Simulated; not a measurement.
# The substitutional impurity N_C in SiC (F-43m) at charge 0, part 2 of 2

One charge state (0) of a substitutional impurity in SiC (F-43m), run in a cell of 54 host atoms with 1 C taken out and 1 N put in.

Plane-wave PAW DFT, r2SCAN; relaxation and single points of a defect supercell.

So far: The structure; Geometry, r2SCAN.

## Step 3: Single point

Level of this step: plane-wave PAW DFT, r2SCAN; single point of a neutral defect supercell on the structure relaxed with r2SCAN; PAW set soft_1.

This run also reports how far each state near the gap is spread, and the spin density at the nuclei.

The input, q0_M1.point/input.yaml:

```yaml
crystal:
  checkpoint: "../q0_M1.relax.run"
  host: checkpoint
basis:
  ecutwfc: 500
  xc_grid: 2
hamiltonian:
  xc: r2scan
  pseudopotentials: { kind: paw, paw: { folder: soft_1 } }
kpoints:
  mp_grid: { grid: [2, 2, 2], shift: [0.5, 0.5, 0.5] }
magnetization:
  spin_polarized: true
  initial_magnetization: 1
  spin_locking: { lock_magnetization: hard }
scf:
  occupations: { method: fixed }
  max_iter: 60
output:
  forces: true
  eigenvalues: true
  charged_corrections:
    epsilon: 7.06
    static_epsilon: 10.43
    defect_position: [0.416667, 0.416667, 0.416667]
  eigenstates: { localisation: true }
  populations: true
  efg: {}
checkpoint:
  read: "../q0_M1.relax.run"
  write: "../q0_M1.point.run"
  compress: false
  write_wavefunctions: false
  write_every: 100000
```

Started as:

```
> dft run input.yaml --threads 4 --pin off --max-ram 7536MiB --backend cpu --events-out ev --progress --plain --runs-dir out
```

Numbers of over 12 decimals in the logs are rounded to 6 here.

The log of the run:

```text
[...]
crystal.checkpoint: the structure is that of <dir>, a `relax` run, at its step 5: its result, under r2scan at a charge of 0 e; 54 atoms read, 0 with a starting moment; crystal.structure_sha256 for this input is
[...]
Crystal: 54 atoms, lattice volume = 558.142 Å³
Basis set: ecut = 500 eV, 14163 PW (Γ), exchange–correlation on 144×144×144 points (8 copies of the dense FFT grid, shifted against one another)
Bands: 163, of which v1, the nominal top of the filled ones, is band 109 counted from 1 (108 counted from 0)
Symmetry: 1 space group operations
[...]
k-points: 4 of 8 (time reversal used)
[...]
Stability of the state it starts from, as read at its close in the collinear treatment: not read, because the mixer in use, unlike msr1, does not test its closes by its own steps (another_mixer); its run was given moments
Starting moments: Σ|m| = 1 μB on 54 of 54 sites; this step starts from the density that it was given
[...]
SCF iter   1: F=—  HF=-24199.411858 eV  |F-HF|=—  |Δ(HF+E_count)|=         —  Δρ=1.28e-6 (↑1.28e-6 ↓1.28e-6)  dr2=2.44e-8  dr2_τ=1.16e-10  dr2_m=5.78e-12  M=1.000 μB ∫|m|=1.046 μB  β_m=1.20  ethr=3.56e-11  ⟨swp⟩=3.0  Hψ=3054  notcnv=0
[...]
SCF iter   2: F=-24199.411858 eV  HF=-24199.411858 eV  |F-HF|=7.21e-9  |Δ(HF+E_count)|=   5.29e-9  Δρ=9.71e-7 (↑9.71e-7 ↓9.70e-7)  dr2=1.40e-8  dr2_τ=6.78e-11  dr2_m=2.60e-13  M=1.000 μB ∫|m|=1.046 μB  ethr=1.13e-11  ⟨swp⟩=2.0  Hψ=2204  notcnv=0
SCF 1 converged in 2 iterations: F = -24199.411858 eV  dr2 = 1.40e-8
[...]
this state was not tested for a lower state beside it, because the mixer in use, unlike msr1, does not test its closes by its own steps (another_mixer; see scf.mixing.algorithm and scf.lower_state_search)
SCF converged after 2 iterations
Magnetization: 1.0000 μB (109.0000 up, 108.0000 down)
Absolute magnetization: 1.0502 μB (∫|ρ↑−ρ↓|, with the PAW one-centre terms)
[...]
Per-site moments (μB) at R_I (Å): [(0.00359156, 0.777623), (0.00334749, 0.777168), (0.00494007, 0.777121), [... 51 left out ...]
Free energy (F): -24199.411858 eV
[...]
Internal energy: -24199.411858 eV  (E = F + TS)
E sigma→0 (E₀):  -24199.411858 eV
Fermi energy:    11.734840 (↑ 11.905617, ↓ 9.231588) eV
[...]
--- Forces (eV/Å), atoms counted from 1 ---
  atom   1  Si    -0.00056850    -0.00061423     0.00425983
  atom   2  C     -0.00068686    -0.00228227     0.00049128
  [... 23 atoms left out ...]
  atom  26  C      0.00165118     0.00179379    -0.00115812
  atom  27  Si     0.00624740     0.00401141     0.00971310
  atom  28  N     -0.00383655    -0.01048698    -0.00341355
  atom  29  Si     0.00116991     0.00418882    -0.00753178
  [... 2 atoms left out ...]
  atom  32  C     -0.00223895     0.00162977    -0.00029466
  atom  33  Si    -0.00242208    -0.00020208    -0.00024769
  [... 6 atoms left out ...]
  atom  40  C      0.00096284    -0.00064486     0.00148941
  [... 3 atoms left out ...]
  atom  44  C      0.00026309     0.00173997    -0.00084617
  atom  45  Si    -0.00373012    -0.00008529     0.00197467
  atom  46  C      0.00256955    -0.00025715     0.00081764
  [... 8 atoms left out ...]
  max |Σ_I F_I| component: 4.99e-3 eV/Å
--- PAW observables at the nuclei: V_zz in 10²¹ V/m², potentials from the cell's mean, atoms counted from 1 ---
  [... 50 lines on atoms farther from the defect left out ...]
  atom  26  C  V_zz =    +0.358139   η = 0.4180   by run symmetry: allowed
            electrostatic potential = -418.450304 V   contact ρ = 865.549525 e/Å³   contact ρ_s (e/Å³): all electrons +0.111234, valence +0.102193
  atom  27  Si V_zz =    +5.450983   η = 0.0010   by run symmetry: allowed
[...]
atom  28  N  V_zz =    +0.016209   η = 0.1353   by run symmetry: allowed
[...]
atom  29  Si V_zz =    +5.331904   η = 0.0192   by run symmetry: allowed
[...]
atom  32  C  V_zz =    +0.345470   η = 0.3195   by run symmetry: allowed
[...]
atom  33  Si V_zz =    +5.349142   η = 0.0201   by run symmetry: allowed
[...]
atom  40  C  V_zz =    +0.345522   η = 0.3230   by run symmetry: allowed
[...]
atom  44  C  V_zz =    +0.345933   η = 0.3211   by run symmetry: allowed
[...]
atom  45  Si V_zz =    +5.339494   η = 0.0199   by run symmetry: allowed
[...]
atom  46  C  V_zz =    +0.365170   η = 0.4049   by run symmetry: allowed
[...]
--- Band table (eV; the first three rows and the last of 8) ---
[...]
[... further k-points left out ...]
--- Löwdin populations: 54 sites ---
  site symbol       q [e]    m [muB]
     0     Si      2.9539     0.0189
     1      C      4.9748     0.0103
  [... 23 atoms left out ...]
    25      C      4.9701     0.0048
    26     Si      2.9061     0.0403
    27      N      5.8242     0.0287
    28     Si      2.9073     0.0435
  [... 2 atoms left out ...]
    31      C      4.9690     0.0020
    32     Si      2.9074     0.0436
  [... 6 atoms left out ...]
    39      C      4.9690     0.0020
  [... 3 atoms left out ...]
    43      C      4.9689     0.0020
    44     Si      2.9073     0.0436
    45      C      4.9709     0.0058
  [... 8 atoms left out ...]
  spilling = 0.010621 (of n_electrons = 217.000000)
```

Elapsed: 58 s, on 4 threads of Intel Xeon Platinum 8259CL at 2.50GHz (Skylake/Cascade Lake), shared host; peak memory 2.8 GiB; 3.6 min of CPU time.

From eigenstates.tsv, first k-point; energies on the run's zero. The participation number counts the atoms that a state is spread over, of 54; bands count from 0.

| spin | band | energy (eV) | occupation | participation | largest share on | share |
| --- | --- | --- | --- | --- | --- | --- |
| down | 102 | 8.518 | 1.00 | 37.9 | C24 | 0.04 |
| down | 103 | 8.603 | 1.00 | 36.4 | C2 | 0.05 |
| down | 104 | 8.704 | 1.00 | 39.7 | C38 | 0.04 |
| down | 105 | 8.704 | 1.00 | 39.7 | C14 | 0.04 |
| down | 106 | 9.231 | 1.00 | 37.3 | C42 | 0.04 |
| down | 107 | 9.232 | 1.00 | 37.3 | C18 | 0.04 |
| down | 108 | 12.050 | 0.00 | 42.8 | Si33 | 0.05 |
| down | 109 | 12.268 | 0.00 | 50.1 | Si45 | 0.03 |
| down | 110 | 12.268 | 0.00 | 50.1 | Si29 | 0.03 |
| down | 111 | 12.872 | 0.00 | 46.3 | Si29 | 0.04 |
| down | 112 | 13.016 | 0.00 | 51.7 | Si33 | 0.03 |
| up | 103 | 8.586 | 1.00 | 36.3 | C2 | 0.05 |
| up | 104 | 8.696 | 1.00 | 39.7 | C38 | 0.04 |
| up | 105 | 8.696 | 1.00 | 39.7 | C14 | 0.04 |
| up | 106 | 9.223 | 1.00 | 37.3 | C42 | 0.04 |
| up | 107 | 9.223 | 1.00 | 37.3 | C18 | 0.04 |
| up | 108 | 11.906 | 1.00 | 42.2 | Si33 | 0.05 |
| up | 109 | 12.170 | 0.00 | 50.1 | Si45 | 0.03 |
| up | 110 | 12.171 | 0.00 | 50.1 | Si29 | 0.03 |
| up | 111 | 12.766 | 0.00 | 46.4 | Si29 | 0.04 |
| up | 112 | 12.931 | 0.00 | 51.5 | Si33 | 0.03 |
| up | 113 | 12.931 | 0.00 | 51.5 | Si29 | 0.03 |

Löwdin populations of the atoms near the centre, and their excess over far atoms of the same element, which can also hold differences between inequivalent host sites (the log counts sites from 0):

```
atom  distance from the centre (Å)  electrons  excess
 N28                          0.01      5.824       -
Si45                          1.91      2.907  -0.048
Si33                          1.92      2.907  -0.048
Si29                          1.92      2.907  -0.048
Si27                          1.92      2.906  -0.050
 C44                          3.06      4.969  -0.005
 C40                          3.06      4.969  -0.005
 C46                          3.07      4.971  -0.003
```

The atoms' spheres hold 0.17 of the 1 μB, none over 0.02 μB.

Isotropic hyperfine couplings from the contact spin densities (Fermi contact term with core polarisation, no dipolar part), the largest:

```csv
atom,isotope,distance from the centre (Å),contact spin density (e/Å³),A (MHz)
N28,14N,0.01,0.815,39.0
C54,13C,5.33,0.146,24.3
C2,13C,5.33,0.145,24.1
C46,13C,3.07,0.113,18.9
C30,13C,3.07,0.113,18.9
C34,13C,3.07,0.113,18.9
C50,13C,4.35,0.113,18.8
C42,13C,4.35,0.113,18.8
C18,13C,4.36,0.113,18.8
C14,13C,4.36,0.113,18.8
```

From the caveats of place-levels on the r2SCAN run of this state at a 2×2×2 shifted mesh, each cut to its opening words:

- charge 0 (1 μB): a band-filling correction moves a carrier to the host's band edge, which changes its energy by -0.251 eV
- charge 0 (1 μB): its alignment with the host at atomic sites is doubtful: the mean over the far sites moves by -0.1424 eV from their farther parts to their nearer, more than [...]
- charge 0 (1 μB): flagged: stability check not made

## Step 4: Results

| Item | Value |
| --- | --- |
| charge | 0 |
| total moment | 1.00 μB, locked in the input |
| energy gained in the first finished relaxation of this state as set up | 1.89 eV, from the randomly displaced start |
| largest displacement from the ideal sites | 0.03 Å |
| neighbours of N28 | Si 1.92, Si 1.92, Si 1.92, Si 1.92, C 3.07, C 3.07, C 3.07, C 3.07, C 3.07, C 3.07, C 3.07, C 3.07, C 3.07, C 3.07 Å |
| move of N28 off its site | 0.00 Å |
| states at the filling edge | highest filled above lowest empty |

What this shows: At charge 0 the cell relaxes by 1.89 eV from its start (a figure that depends in part on that start) in its first finished relaxation; after the last one (r2SCAN) atoms stand up to 0.03 Å from the ideal sites. place-levels (r2SCAN) holds charge 0 at 1 μB, and puts (+1/0) at 1.76 eV (with band filling) (no change of the lowest state) and (0/−1) at 1.74 eV (with band filling) (no change of the lowest state) above the valence top, with a gap of 1.71 eV. The energy fell by 1.895 eV from the randomly displaced start; against the sites as typed, Si27 ends farthest off, by 0.03 Å, once the mean shift is taken out. Under r2SCAN at a 2×2×2 shifted mesh, the highest filled level lies above the lowest empty one, over k-points or spin channels, which fixed occupations don't describe. Under r2SCAN at a 2×2×2 shifted mesh, the place-levels run that reads this state adds a band-filling term of -0.25 eV, which it does where it finds carriers beyond a band edge of the host. Under r2SCAN the spin or a carrier reads as spread out; as far as it is, those hyperfine couplings shrink as the cell grows and aren't those of a centre alone. Keep in mind: r2SCAN makes the gap too small and tends to spread out bound carriers.

[Logs are printed without paths, hosts, clocks, repeated set-up lines and the standing remarks that a program may print on its own settings, such as how far it seeks lower states.]

[Hosts, paths, dates, database ids (printed as entryN), source tags and the programs' standing remarks are cut or masked in the printed files.]

[A defect's name tells the site on which it was built; relaxed atoms can leave that site.]

[For some hosts the program warned that the k-mesh of the response run may be too coarse for force constants and the static dielectric constant; such warnings are not shown here.]
